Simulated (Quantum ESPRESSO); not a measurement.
# Monolayer T-PbI2, strain +1 %: surface electronic structure

Wanted: the bands by layer, the work function or ionisation potential, and valence spectra of monolayer T-PbI2, strain +1 %. Spin–orbit coupling is left out of the bands unless a step names it.

Calculated with Quantum ESPRESSO 7.5; DFT, PBEsol, plane waves, ultrasoft GBRV pseudopotentials, scalar-relativistic.

Report form: the programs' logs are mostly left out.

**1. The structure**

The cell holds 3 atoms: 2 I and 1 Pb. Its edges and angles: a = 4.601 Å, b = 4.601 Å, c = 18.698 Å, α = 90.0°, β = 90.0°, γ = 120.0°. It derives from PbI2. How the cell was made: sheets cut from a layered crystal; 1 sheet; biaxial strain (%): 1. Regions: L1, 1 atom (1 I); L2, 1 atom (1 Pb); L3, 1 atom (1 I). Vacuum lies along c.

Structure file:

```cif
data_structure
_symmetry_space_group_name_H-M 'P 1'
_symmetry_Int_Tables_number 1
_cell_length_a 4.6006
_cell_length_b 4.6005
_cell_length_c 18.6978
_cell_angle_alpha 90.000
_cell_angle_beta 90.000
_cell_angle_gamma 120.000
_cell_volume 342.72
loop_
_atom_site_label
_atom_site_type_symbol
_atom_site_fract_x
_atom_site_fract_y
_atom_site_fract_z
_atom_site_occupancy
I1 I 0.33333 0.66667 0.59888 1
Pb2 Pb 0.00000 0.00000 0.50000 1
I3 I 0.66667 0.33333 0.40112 1
```

**2. Relaxing the atoms**

Levels and vacuum steps follow bond lengths, so the atoms are relaxed first. A dispersion term is on.

Contents of relax.in:

```
&control
  calculation = 'relax'
  prefix = 'pes'
  outdir = './tmp'
  pseudo_dir = './pp'
  tprnfor = .true.
  nstep = 45
  forc_conv_thr = 0.00117
/
&system
  ibrav = 0
  nat = 3
  ntyp = 2
  ecutwfc = 40.0
  ecutrho = 200.0
  occupations = 'smearing'
  nbnd = 22
  smearing = 'fd'
  degauss = 0.00147
  vdw_corr = 'dft-d3'
  dftd3_version = 4
/
&electrons
  conv_thr = 1.8e-08
  mixing_beta = 0.3
  electron_maxstep = 120
  mixing_mode = 'local-TF'
/
&ions
/
ATOMIC_SPECIES
I 126.9045 i_pbesol_v1.uspp.F.UPF
Pb 207.2000 pb_pbesol_v1.uspp.F.UPF
CELL_PARAMETERS angstrom
 4.600550000 0.000000000 0.000000000
 -2.300275000 3.984193171 0.000000000
 0.000000000 0.000000000 18.697810000
ATOMIC_POSITIONS crystal
I 0.333333333 0.666666667 0.598883506
Pb 0.000000000 0.000000000 0.500000000
I 0.666666667 0.333333333 0.401116494
K_POINTS automatic
6 6 1 0 0 0
```

Run with:

```sh
OMP_NUM_THREADS=1 mpirun -n 4 pw.x -nk 4 -in relax.in > relax.out
```

Wall time 1.9 min (4 MPI ranks of Arm Neoverse V1, shared host).

Relaxation path:

| step | energy less that of the first step (eV) | largest force (eV/Å) |
| --- | --- | --- |
| 1 | 0.0000 | 0.1332 |
| 2 | -0.0007 | 0.1241 |
| 3 | -0.0014 | 0.1138 |
| 4 | -0.0024 | 0.0985 |
| 5 | -0.0036 | 0.0753 |
| 6 | -0.0047 | 0.0403 |
| 7 | -0.0052 | 0.0002 |

The atoms that moved most (Å):

| atom | dx | dy | dz | length |
| --- | --- | --- | --- | --- |
| I3 | 0.000 | 0.000 | 0.039 | 0.039 |
| I1 | 0.000 | 0.000 | -0.039 | 0.039 |

The relaxed structure:

```xyz
3
Lattice="4.6006 0.0000 0.0000 -2.3003 3.9842 0.0000 0.0000 0.0000 18.6978" Properties=species:S:1:pos:R:3
I     0.0000    2.6561   11.1588
Pb    0.0000    0.0000    9.3489
I     2.3003    1.3281    7.5390
```

This step gave:

```yaml
free_energy: -4004.4306 eV
fermi_energy: -1.818 eV
gap_on_the_k_mesh: 2.403 eV
```

The relaxation ends 1.7 meV an atom lower, with a largest force of 2.5e-4 eV/Å.

**3. Self-consistent run**

The self-consistent run comes first.

Contents of scf.in:

```
&control
  calculation = 'scf'
  prefix = 'pes'
  outdir = './tmp'
  pseudo_dir = './pp'
  tprnfor = .true.
/
&system
  ibrav = 0
  nat = 3
  ntyp = 2
  ecutwfc = 40.0
  ecutrho = 200.0
  occupations = 'smearing'
  nbnd = 23
  smearing = 'fd'
  degauss = 0.00147
/
&electrons
  conv_thr = 1.8e-08
  mixing_beta = 0.3
  electron_maxstep = 120
  mixing_mode = 'local-TF'
/
ATOMIC_SPECIES
I 126.9045 i_pbesol_v1.uspp.F.UPF
Pb 207.2000 pb_pbesol_v1.uspp.F.UPF
CELL_PARAMETERS angstrom
 4.600550230 0.000000000 0.000000000
 -2.300275120 3.984191510 0.000000000
 0.000000000 0.000000000 18.697809280
ATOMIC_POSITIONS crystal
I 0.333333330 0.666666670 0.596798110
Pb 0.000000000 0.000000000 0.500000000
I 0.666666670 0.333333330 0.403201890
K_POINTS automatic
6 6 1 0 0 0
```

Run with:

```sh
OMP_NUM_THREADS=1 mpirun -n 4 pw.x -nk 4 -in scf.in > scf.out
```

The job ended after 24 s (4 MPI ranks).

Numbers from this step:

```yaml
free_energy: -4003.8528 eV
fermi_energy: -1.688 eV
```

**4. Planar potential and vacuum level**

pp.x writes the bare plus Hartree potential and average.x takes its planar mean, whose flat part in the vacuum is the vacuum level.

Contents of pp.in:

```
&inputpp
  prefix = 'pes'
  outdir = './tmp'
  filplot = 'v.dat'
  plot_num = 11
/
```

Contents of average.in:

```
1
v.dat
1.0
400
3
3.779
```

Run with:

```sh
OMP_NUM_THREADS=1 pp.x -in pp.in > pp.out
OMP_NUM_THREADS=1 average.x < average.in > average.out
```

Elapsed: 2.5 s, on 1 MPI rank.

Numbers from this step:

- ionisation potential, upper face: 6.389 eV
- upper vacuum level less the lowest empty level (Kohn–Sham affinity): 4.005 eV
- ionisation potential, lower face: 6.389 eV
- gap on the path: 2.384 eV

From the valence-band maximum. Planar mean, electrostatic potential against z:

z (Å), planar mean, electrostatic potential (eV) and a bar from the least value:
```
      0.0       6.39 ##############################
      0.5       6.39 ##############################
      1.0       6.39 ##############################
      1.5       6.39 ##############################
      2.0       6.39 ##############################
      2.5       6.39 ##############################
      3.0       6.39 ##############################
      3.5       6.39 ##############################
      4.0       6.39 ##############################
      4.5       6.38 ##############################
      5.0       6.37 ##############################
      5.5       6.29 ##############################
      6.0       5.93 #############################
      6.5       4.37 ##########################
      7.0      -2.01 ############
      7.5      -7.65 
      8.0      -4.54 #######
      8.5      -0.79 ###############
      9.0      -5.00 ######
      9.5      -6.32 ###
     10.0      -2.06 ############
     10.5      -2.20 ############
     11.0      -7.39 #
     11.5      -5.03 ######
     12.0       2.55 ######################
     12.5       5.57 ############################
     13.0       6.21 ##############################
     13.5       6.35 ##############################
     14.0       6.38 ##############################
     14.5       6.39 ##############################
     15.0       6.39 ##############################
     15.5       6.39 ##############################
     16.0       6.39 ##############################
     16.5       6.39 ##############################
     17.0       6.39 ##############################
     17.5       6.39 ##############################
     18.0       6.39 ##############################
     18.5       6.39 ##############################
```

**5. Bands by layer**

The bands are solved at chosen points on the fixed potential, and their plane-wave coefficients give each state's share by layer.

Contents of bands.in:

```
&control
  calculation = 'bands'
  prefix = 'pes'
  outdir = './tmp'
  pseudo_dir = './pp'
  verbosity = 'high'
/
&system
  ibrav = 0
  nat = 3
  ntyp = 2
  ecutwfc = 40.0
  ecutrho = 200.0
  occupations = 'smearing'
  nbnd = 23
  smearing = 'fd'
  degauss = 0.00147
/
&electrons
  conv_thr = 1.8e-08
  mixing_beta = 0.3
  electron_maxstep = 120
  mixing_mode = 'local-TF'
  diago_full_acc = .true.
/
ATOMIC_SPECIES
I 126.9045 i_pbesol_v1.uspp.F.UPF
Pb 207.2000 pb_pbesol_v1.uspp.F.UPF
CELL_PARAMETERS angstrom
 4.600550230 0.000000000 0.000000000
 -2.300275120 3.984191510 0.000000000
 0.000000000 0.000000000 18.697809280
ATOMIC_POSITIONS crystal
I 0.333333330 0.666666670 0.596798110
Pb 0.000000000 0.000000000 0.500000000
I 0.666666670 0.333333330 0.403201890
K_POINTS crystal
48
 0.33333333 0.33333333 0.00000000 1
 0.31666667 0.31666667 0.00000000 1
 0.30000000 0.30000000 0.00000000 1
 0.28333333 0.28333333 0.00000000 1
 0.26666667 0.26666667 0.00000000 1
 0.25000000 0.25000000 0.00000000 1
 ! [... 40 more points ...]
 0.36666667 0.26666667 0.00000000 1
 0.35000000 0.30000000 0.00000000 1
```

Run with:

```sh
OMP_NUM_THREADS=1 mpirun -n 4 pw.x -nk 4 -in bands.in > bands.out
```

Wall time 99 s (4 MPI ranks).

A(k,E), total over k along the path and E. Zero: valence-band maximum.

Ten even steps from '0' (0.01 eV⁻¹) to '9' (6.73 eV⁻¹), each cell a mean:
```
333221000000000000122333322233
444444322100000124422211223444
000012333344444421111111221000
000000001210001222111000000000
000000000012221000000000000000
000000000000000000000000000000
000000000000000000000000000000
000000000000000000000000000000
000000000000000000000000000000
222222222223233222222111122222
433333445568986544445566544334
111223333554235554311111111111
001221244100000122244444432100
543344310000000001210000012345
222110000000000000012222222222
000000000000000000000000000000
000000000000000000000000000000
000000000000000000000000000000
000000000000000000000000000000
000000000000000000000000000000
000000000000000000000000000000
000000001112222110000000000000
```
Columns: k along the path (Å⁻¹) from 0 to 2.15; rows upwards: E (eV) from -6.61 to 4.7.

A(k,E), top over k along the path and E. Zero: valence-band maximum.

Ten even steps from '0' (0.00 eV⁻¹) to '9' (2.32 eV⁻¹), each cell a mean:
```
222210000000000000011222211122
222222211000000012211111112222
000001121111111110001111110000
000000001110000111100000000000
000000000001111000000000000000
000000000000000000000000000000
000000000000000000000000000000
000000000000000000000000000000
000000000000000000000000000000
222222222222222222222111122222
333333445668987544445566654334
111223323453234554311111111111
001221133100000122233333332100
443233210000000001110000012344
111100000000000000001111111211
000000000000000000000000000000
000000000000000000000000000000
000000000000000000000000000000
000000000000000000000000000000
000000000000000000000000000000
000000000000000000000000000000
000000000000000000000000000000
```
Columns: k along the path (Å⁻¹) from 0 to 2.15; rows upwards: E (eV) from -6.61 to 4.7.

A(k,E), middle over k along the path and E. Zero: valence-band maximum.

Ten even steps from '0' (0.00 eV⁻¹) to '9' (1.32 eV⁻¹), each cell a mean:
```
333221100000000000134455443223
777776544211011247754433446887
000123455799999842111111221000
000000001211111222211000000000
000000000001111000000000000000
000000000000000000000000000000
000000000000000000000000000000
000000000000000000000000000000
000000000000000000000000000000
111111111112222111111100011111
111111111123432111112222211111
000001111232112222110000000000
000111133100000121123333321100
333333200000000001210000012233
221100000000000000001111112222
000000000000000000000000000000
000000000000000000000000000000
000000000000000000000000000000
000000000000000000000000000000
000000000000000000000000000000
000000000000000000000000000000
000000012455555431000000000000
```
Columns: k along the path (Å⁻¹) from 0 to 2.15; rows upwards: E (eV) from -6.61 to 4.7.

Peaks of A(k,E) at the labelled points: for each region the eleven nearest the zero at most, each over 6 % of that point's highest, and the highest may be left out; weight and spread sum the levels within three half widths or 0.3 eV, so near peaks share levels. Peaks of the spectral function, the first 40 of 52 rows:

| point | weight on | E (eV) | A (1/eV) | weight near the peak | rms spread of levels (eV) |
| --- | --- | --- | --- | --- | --- |
| K | total | -2.47 | 6.666 | 3 | 0.14 |
| K | total | -2.19 | 3.889 | 3 | 0.14 |
| K | total | -0.85 | 6.444 | 2 | 0 |
| K | total | -0.05 | 3.305 | 1 | 0 |
| K | total | 4.13 | 6.451 | 2 | 0 |
| K | total | 4.63 | 3.41 | 1 | 0 |
| K | top | -2.47 | 1.809 | 0.883 | 0.145 |
| K | top | -2.19 | 1.304 | 0.883 | 0.145 |
| K | top | -0.85 | 2.199 | 0.683 | 0 |
| K | top | -0.05 | 1.212 | 0.368 | 0 |
| K | top | 4.13 | 1.272 | 0.392 | 0 |
| K | top | 4.63 | 0.872 | 0.26 | 0 |
| K | middle | -2.49 | 1.344 | 0.421 | 0 |
| K | middle | -0.85 | 0.52 | 0.16 | 0 |
| K | middle | -0.05 | 0.415 | 0.126 | 0 |
| K | middle | 4.13 | 2.492 | 0.785 | 0 |
| K | middle | 4.61 | 0.372 | 0.086 | 0 |
| Γ | total | -6.51 | 3.174 | 1 | 0 |
| Γ | total | -0.87 | 9.038 | 5 | 0.146 |
| Γ | total | -0.59 | 8.062 | 5 | 0.175 |
| Γ | total | 2.41 | 3.25 | 1 | 0 |
| Γ | total | 3.45 | 6.421 | 2 | 0 |
| Γ | top | -6.51 | 0.409 | 0.129 | 0 |
| Γ | top | -0.85 | 3.042 | 1.751 | 0.146 |
| Γ | top | -0.59 | 2.925 | 1.689 | 0.164 |
| Γ | top | 2.41 | 0.726 | 0.224 | 0 |
| Γ | top | 3.45 | 0.869 | 0.268 | 0 |
| Γ | middle | -6.51 | 1.556 | 0.491 | 0 |
| Γ | middle | -0.87 | 0.784 | 0.355 | 0.132 |
| Γ | middle | -0.59 | 0.505 | 0.464 | 0.206 |
| Γ | middle | -0.39 | 0.735 | 0.29 | 0.092 |
| Γ | middle | 2.41 | 0.407 | 0.12 | 0 |
| Γ | middle | 3.45 | 2.848 | 0.893 | 0 |
| M | total | -2.87 | 3.245 | 1 | 0 |
| M | total | -1.73 | 6.035 | 2 | 0.026 |
| M | total | -0.67 | 5.82 | 3 | 0.099 |
| M | total | 3.29 | 3.254 | 1 | 0 |
| M | total | 4.23 | 3.642 | 2 | 0.132 |
| M | total | 4.49 | 3.619 | 2 | 0.132 |
| M | top | -2.87 | 0.93 | 0.286 | 0 |

States with weight above 0.08 nearest the zero at K of the zone, within the window kept, -6.9 to 4.6 eV (levels that the program groups as degenerate share a row):

| E (eV) | weight, total | weight, top | weight, middle |
| --- | --- | --- | --- |
| -2.48 | 2.00 | 0.53 | 0.42 |
| -2.18 | 1.00 | 0.35 | 0.04 |
| -0.84 | 2.00 | 0.68 | 0.16 |
| -0.05 | 1.00 | 0.37 | 0.13 |
| 4.12 | 2.00 | 0.39 | 0.79 |
| 4.62 | 1.00 | 0.26 | 0.09 |

States with weight above 0.08 nearest the zero at Γ of the zone, within the window kept, -6.9 to 4.6 eV (levels that the program groups as degenerate share a row):

| E (eV) | weight, total | weight, top | weight, middle |
| --- | --- | --- | --- |
| -6.50 | 1.00 | 0.13 | 0.49 |
| -0.95 | 1.00 | 0.30 | 0.09 |
| -0.85 | 2.00 | 0.69 | 0.17 |
| -0.59 | 2.00 | 0.76 | 0.09 |
| -0.39 | 1.00 | 0.24 | 0.20 |
| 2.40 | 1.00 | 0.22 | 0.12 |
| 3.45 | 2.00 | 0.27 | 0.89 |

States with weight above 0.08 nearest the zero at M of the zone, within the window kept, -6.9 to 4.6 eV (levels that the program groups as degenerate share a row):

| E (eV) | weight, total | weight, top | weight, middle |
| --- | --- | --- | --- |
| -2.88 | 1.00 | 0.29 | 0.17 |
| -1.77 | 1.00 | 0.29 | 0.15 |
| -1.71 | 1.00 | 0.29 | 0.16 |
| -0.78 | 1.00 | 0.34 | 0.09 |
| -0.66 | 1.00 | 0.40 | 0.02 |
| -0.54 | 1.00 | 0.31 | 0.16 |
| 3.29 | 1.00 | 0.23 | 0.18 |
| 4.22 | 1.00 | 0.18 | 0.46 |
| 4.49 | 1.00 | 0.25 | 0.24 |

**6. Summary of results**

```yaml
ionisation_potential: 6.39 eV
electron_affinity_kohn_sham: 4.01 eV
```

The valence top of monolayer T-PbI2, strain +1 % lies 6.39 eV below the vacuum and the lowest empty level 4.01 eV. The gap on the path is indirect, from a point between K and Γ to Γ. The strain counts from the parent's lattice, not from this functional's own. Where the k-mesh misses a band edge that the path finds, ionisation potential and affinity are moved to the path's edges (step: bands potential). Spin–orbit coupling is left out, which matters for the heavy atoms here. The affinity uses the Kohn–Sham gap, which is too small, so the true affinity is lower and the true ionisation potential usually higher.

[Logs are printed without paths, hosts, clocks, repeated set-up lines and the standing remarks that a program may print on its own settings, such as how far it seeks lower states.]

[Hosts, paths, dates, database ids (printed as entryN), source tags and the programs' standing remarks are cut or masked in the printed files.]

[Maps of the electrostatic potential energy from the unnamed code leave out the sawtooth potential of an applied field or a dipole correction, so their vacuum need not be flat; work functions include it.]
